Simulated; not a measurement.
# Charge state 0 of V_O in MgO (Fm-3m), part 2 of 2

How does the lattice of MgO (Fm-3m) respond to V_O at charge 0, and which states lie at the filling edge? The model is a cell of 32 host atoms with 1 O taken out.

Plane-wave PAW DFT, r2SCAN; relaxation and single points of a defect supercell.

So far: Starting point; Relaxation, r2SCAN.

## 3. Levels and charges at this geometry

Level of this step: plane-wave PAW DFT, r2SCAN; single point of a neutral defect supercell on the structure relaxed with r2SCAN; PAW set soft_1.

Defect states can disperse in a cell of this size, so the energy is taken again at a 2×2×2 shifted mesh, on the relaxed structure. This run also reports how far each state near the gap is spread.

The sampling is now a 2×2×2 shifted mesh.

Input file q0.point/input.yaml:

```yaml
crystal:
  checkpoint: "../q0.relax.run"
  host: checkpoint
basis:
  ecutwfc: 500
  xc_grid: 2
hamiltonian:
  xc: r2scan
  pseudopotentials: { kind: paw, paw: { folder: soft_1 } }
kpoints:
  mp_grid: { grid: [2, 2, 2], shift: [0.5, 0.5, 0.5] }
scf:
  occupations: { method: fermi_dirac, width: 0.01 }
  max_iter: 100
output:
  forces: true
  eigenvalues: true
  charged_corrections:
    epsilon: 3.24
    static_epsilon: 10.37
    defect_position: [0.5, 0.5, 0.5]
  eigenstates: { localisation: true }
  populations: true
  band_densities: [{ bands: [v1, v1] }, { bands: [c1, c1] }]
  write_density: true
  write_potential: true
  volumetric_format: npy
  elf: true
checkpoint:
  read: "../q0.relax.run"
  write: "../q0.point.run"
  compress: false
  write_wavefunctions: false
  write_every: 100000
```

Command:

```console
$ dft run input.yaml --threads 4 --pin off --max-ram 7536MiB --backend cpu --events-out ev --progress --plain --runs-dir out
```

Numbers of over 12 decimals in the logs are rounded to 6 here.

Log:

```text
[...]
Warning: at least one further symmetry operation maps every atom of the structure, as the run holds it, onto an atom to within 2.25e-5 (fractional), and is not used: no operation is sought that the atoms, as the run holds them, miss by more than 2.00e-5, [...]
crystal.checkpoint: the structure is that of <dir>, a `relax` run, at its step 4: its result, under r2scan at a charge of 0 e; 31 atoms read, 0 with a starting moment; crystal.structure_sha256 for this input is
[...]
Crystal: 31 atoms, lattice volume = 297.941 Å³
Basis set: ecut = 500 eV, 7635 PW (Γ), exchange–correlation on 108×108×108 points (8 copies of the dense FFT grid, shifted against one another)
Bands: 156, of which v1, the nominal top of the filled ones, is band 125 counted from 1 (124 counted from 0)
Symmetry: 1 space group operations
[...]
k-points: 4 of 8 (time reversal used)
[...]
SCF iter   6: F=-39399.785368 eV  HF=-39399.785368 eV  |F-HF|=1.86e-9  |Δ(HF+E_count)|=   1.32e-8  Δρ=2.56e-6  dr2=1.57e-8  dr2_τ=1.59e-9  ethr=4.00e-11  ⟨swp⟩=13.2  Hψ=4146  notcnv=0
SCF 1 converged in 6 iterations: F = -39399.785368 eV  dr2 = 1.57e-8
[...]
SCF converged after 6 iterations
Free energy (F): -39399.785368 eV
[...]
Internal energy: -39399.785368 eV  (E = F + TS)
E sigma→0 (E₀):  -39399.785368 eV
Fermi energy:    12.201403 eV
[...]
--- Forces (eV/Å), atoms counted from 1 ---
  atom   1  Mg    -0.00112071    -0.00018442    -0.00158995
  atom   2  Mg     0.00006983    -0.00068683    -0.00066420
  [... 3 atoms left out ...]
  atom   6  Mg     0.00050497     0.00044513    -0.03953644
  atom   7  Mg     0.00001055    -0.04001174    -0.00087574
  [... 2 atoms left out ...]
  atom  10  Mg    -0.03993947     0.00074631    -0.00095449
  [... 1 atom left out ...]
  atom  12  Mg     0.03797800     0.00050841    -0.00100513
  [... 2 atoms left out ...]
  atom  15  Mg    -0.00071501     0.03735617    -0.00079836
  atom  16  Mg     0.00069418     0.00083916     0.03896566
  [... 1 atom left out ...]
  atom  18  O     -0.00081953     0.01878493     0.01912128
  [... 2 atoms left out ...]
  atom  21  O      0.01832347    -0.00007994     0.01867110
  [... 1 atom left out ...]
  atom  23  O     -0.01909376    -0.00002373     0.01757437
  [... 2 atoms left out ...]
  atom  26  O     -0.00080630    -0.01843255     0.01725672
  [... 5 atoms left out ...]
  max |Σ_I F_I| component: 2.05e-2 eV/Å
--- Band table (eV) ---
[...]
[... further k-points left out ...]
--- Löwdin populations: 31 sites ---
  site symbol       q [e]
     0     Mg      8.4373
     1     Mg      8.4366
  [... 3 atoms left out ...]
     5     Mg      8.5882
     6     Mg      8.5883
  [... 2 atoms left out ...]
     9     Mg      8.5883
  [... 1 atom left out ...]
    11     Mg      8.5882
  [... 2 atoms left out ...]
    14     Mg      8.5881
    15     Mg      8.5882
  [... 1 atom left out ...]
    17      O      7.4317
  [... 2 atoms left out ...]
    20      O      7.4317
  [... 1 atom left out ...]
    22      O      7.4317
  [... 2 atoms left out ...]
    25      O      7.4317
  [... 5 atoms left out ...]
  spilling = 0.010452 (of n_electrons = 250.000000)
--- Band densities, each state counted as filled ---
  window                                       electrons  max residual (eV)  cut levels
  bands: [v1, v1]                               2.000000             3.4e-9           0
  bands: [c1, c1]                               2.000000             2.0e-4           1
```

The job ended after 18 s (4 threads of Arm Neoverse V1, shared host; peak memory 1.4 GiB).

Reading the cycles: dr2 is the Hartree energy of the density residual (eV), the measure of convergence; HF is the Harris–Foulkes estimate of the energy, which meets the free energy F at convergence.

Under r2SCAN at a 2×2×2 shifted mesh the largest force component on this structure is 0.04 eV/Å.

States next to the filling edge at the first k-point, on the run's own zero (eigenstates.tsv). The participation number counts the atoms that a state is spread over, of 31; bands count from 0.

| spin | band | energy (eV) | occupation | participation | largest share on | share |
| --- | --- | --- | --- | --- | --- | --- |
| both | 119 | 7.057 | 2.00 | 15.0 | O19 | 0.13 |
| both | 120 | 7.057 | 2.00 | 15.0 | O25 | 0.14 |
| both | 121 | 7.060 | 2.00 | 14.9 | O25 | 0.10 |
| both | 122 | 7.060 | 2.00 | 14.9 | O19 | 0.11 |
| both | 123 | 7.060 | 2.00 | 14.8 | O25 | 0.10 |
| both | 124 | 10.211 | 2.00 | 11.5 | Mg6 | 0.12 |
| both | 125 | 14.659 | 0.00 | 19.2 | Mg7 | 0.09 |
| both | 126 | 14.659 | 0.00 | 20.4 | Mg6 | 0.08 |
| both | 127 | 14.659 | 0.00 | 19.2 | Mg10 | 0.11 |
| both | 128 | 16.331 | 0.00 | 22.7 | Mg7 | 0.08 |
| both | 129 | 16.331 | 0.00 | 23.6 | Mg6 | 0.08 |

Under r2SCAN at the first k-point of a 2×2×2 shifted mesh, the highest filled state is spread over 12 of 31 atoms, and the lowest empty one, 4.45 eV above it, is spread over 19 of 31 atoms.

Valence electrons by atom (Löwdin), nearest atoms first, with the excess over far atoms of the same element, which can also hold differences between inequivalent host sites (the log counts sites from 0):

| atom | distance from the centre (Å) | electrons | excess |
| --- | --- | --- | --- |
| Mg6 | 2.11 | 8.588 | 0.151 |
| Mg10 | 2.11 | 8.588 | 0.151 |
| Mg15 | 2.11 | 8.588 | 0.151 |
| Mg7 | 2.11 | 8.588 | 0.151 |
| Mg12 | 2.12 | 8.588 | 0.151 |
| Mg16 | 2.12 | 8.588 | 0.151 |
| O21 | 2.98 | 7.432 | -0.003 |
| O26 | 2.98 | 7.432 | -0.003 |

Smooth density of the highest filled band in the ac plane at fractional y = 0.500, through the centre, with atoms of Mg and O within 0.45 Å of it.

Ten even steps from '_' (-0.02 Å⁻³) to '@' (0.15 Å⁻³), each cell a mean:
```
......__......______________________....
..............________________________..
__............__________________..______
__......::::....__..................____
__......--==--....................______
__......::++--....::::----::__....______
______....::....::==++++++--::....______
______........--++**######++--....______
________....::==##%%@@@@##++--....______
________....--**%%@@@@@@##++::....______
______....::==**%%@@@@%%**==::....______
______....::==**%%%%%%##++::....________
________....--++******==--..........____
________..__..--====--::....::--........
________..____..::::........++==::......
______......................::--::......
______....______....____..............__
..__________________________............
....________________________............
......______________________________....
```
Columns run along a (7.3 Å), rows up along c (7.3 Å). Atoms in or near the plane, at fractional coordinates: Mg at (0.00, 0.50), Mg at (0.25, 0.25), Mg at (0.50, 0.00), Mg at (0.75, 0.75), O at (0.00, 0.00), O at (0.25, 0.75), O at (0.75, 0.25).

Smooth density of the lowest empty band in the ac plane at fractional y = 0.500, through the centre, with atoms of Mg and O within 0.45 Å of it.

Ten steps, logarithmic in the rise over the least value, from '0' (0.001 Å⁻³) to '9' (0.069 Å⁻³), each cell a mean:
```
85144443233234443158
41344332223344443125
23443331244444433211
44435772355554344333
44348982466765465344
44258963677776043444
43135426788877654444
32211367777777765443
22345678766678775442
33456777755678765433
33456787755678765423
33456777777777643222
44445677777876322123
44444457787762687324
44435446777644997334
44435545666515885344
32233344555413553444
22123444444321234431
76224444333223444315
97234444333234444248
```
Columns run along a (7.3 Å), rows up along c (7.3 Å). Atoms in or near the plane, at fractional coordinates: Mg at (0.00, 0.50), Mg at (0.25, 0.25), Mg at (0.50, 0.00), Mg at (0.75, 0.75), O at (0.00, 0.00), O at (0.25, 0.75), O at (0.75, 0.25).

Electrostatic potential energy in the ac plane at fractional y = 0.500, through the centre, with atoms of Mg and O within 0.45 Å of it. With pseudopotentials it is smooth inside the atoms' cores, unlike the true potential.

Ten even steps from '_' (-72 eV) to '@' (14 eV), each cell a mean:
```
++##@@@@@@@@@@%%++__..==%%@@@@@@@@@@##++
%%@@@@@@@@@@@@@@##++**%%@@@@@@@@@@@@%%##
@@@@@@@@@@%%%%@@@@%%@@@@@@@@%%####%%@@@@
@@@@@@@@##++**@@@@@@@@@@@@%%==::--##@@@@
@@@@@@##++==++@@@@@@@@@@@@**____::##@@@@
@@@@@@##++++##@@@@@@@@@@%%++____==%%@@@@
@@@@@@%%##%%@@@@@@@@@@@@@@##++**%%@@@@@@
####%%@@@@@@@@@@@@@@@@@@@@@@%%@@@@@@@@%%
::--##@@@@@@@@@@@@@@@@@@@@@@@@@@@@@@%%++
__::##@@@@@@@@@@@@@@@@@@@@@@@@@@@@@@**..
..++%%@@@@@@@@@@@@@@@@@@@@@@@@@@@@%%++__
**%%@@@@@@@@@@@@@@@@@@@@@@@@@@@@@@@@##++
@@@@@@@@%%####%%@@@@@@@@@@@@@@@@@@@@@@%%
@@@@@@%%++::--##@@@@@@@@@@@@##++**%%@@@@
@@@@@@**____::##@@@@@@@@@@%%++==++%%@@@@
@@@@%%++____++%%@@@@@@@@@@##++++##@@@@@@
@@@@%%##++++%%@@@@@@@@@@@@%%####@@@@@@@@
%%%%@@%%%%%%@@@@@@%%####%%@@@@@@@@@@@@@@
++**%%@@@@@@@@@@%%++::--##@@@@@@@@@@@@##
==++%%@@@@@@@@@@**..__::##@@@@@@@@@@%%++
```
Columns run along a (7.3 Å; values clipped at the 3rd and 97th percentile), rows up along c (7.3 Å). Atoms in or near the plane, at fractional coordinates: Mg at (0.00, 0.50), Mg at (0.25, 0.25), Mg at (0.50, 0.00), Mg at (0.75, 0.75), O at (0.00, 0.00), O at (0.25, 0.75), O at (0.75, 0.25).

## 4. What came out

```yaml
charge: 0
total_moment: none, the run has no spin polarisation
energy_gained_in_the_first_finished_relaxation_of_this_state_as_set_up: 0.48 eV, from the randomly displaced start
largest_displacement_from_the_ideal_sites: 0.01 Å
atoms_nearest_to_the_centre: Mg 2.11, Mg 2.11, Mg 2.11, Mg 2.11, Mg 2.12, Mg 2.12 Å
highest_filled_state_at_the_first_k_point: spread over 12 of 31 atoms
lowest_empty_state_at_the_first_k_point: 4.45 eV above it, spread over 19 of 31 atoms
```

What this shows: At charge 0 the cell relaxes by 0.48 eV from its start (a figure that depends in part on that start) in its first finished relaxation; after the last one (r2SCAN) atoms stand up to 0.01 Å from the ideal sites; at the first k-point the highest filled state is spread over 12 of 31 atoms and the lowest empty one lies 4.45 eV above it. place-levels (r2SCAN) holds charge 0 at 0 μB, and puts (+1/0) at 3.04 eV and (0/−1) at 6.27 eV (with band filling) above the valence top, with a gap of 5.68 eV. The energy fell by 0.485 eV from the randomly displaced start; against the sites as typed, Mg15 ends farthest off, by 0.01 Å, once the mean shift is taken out. What this leaves open: the images are only 7.3 Å apart; r2SCAN makes the gap too small and tends to spread out bound carriers.

[Logs are printed without paths, hosts, clocks, repeated set-up lines and the standing remarks that a program may print on its own settings, such as how far it seeks lower states.]

[Hosts, paths, dates, database ids (printed as entryN), source tags and the programs' standing remarks are cut or masked in the printed files.]

[A defect's name tells the site on which it was built; relaxed atoms can leave that site.]

[For some hosts the program warned that the k-mesh of the response run may be too coarse for force constants and the static dielectric constant; such warnings are not shown here.]
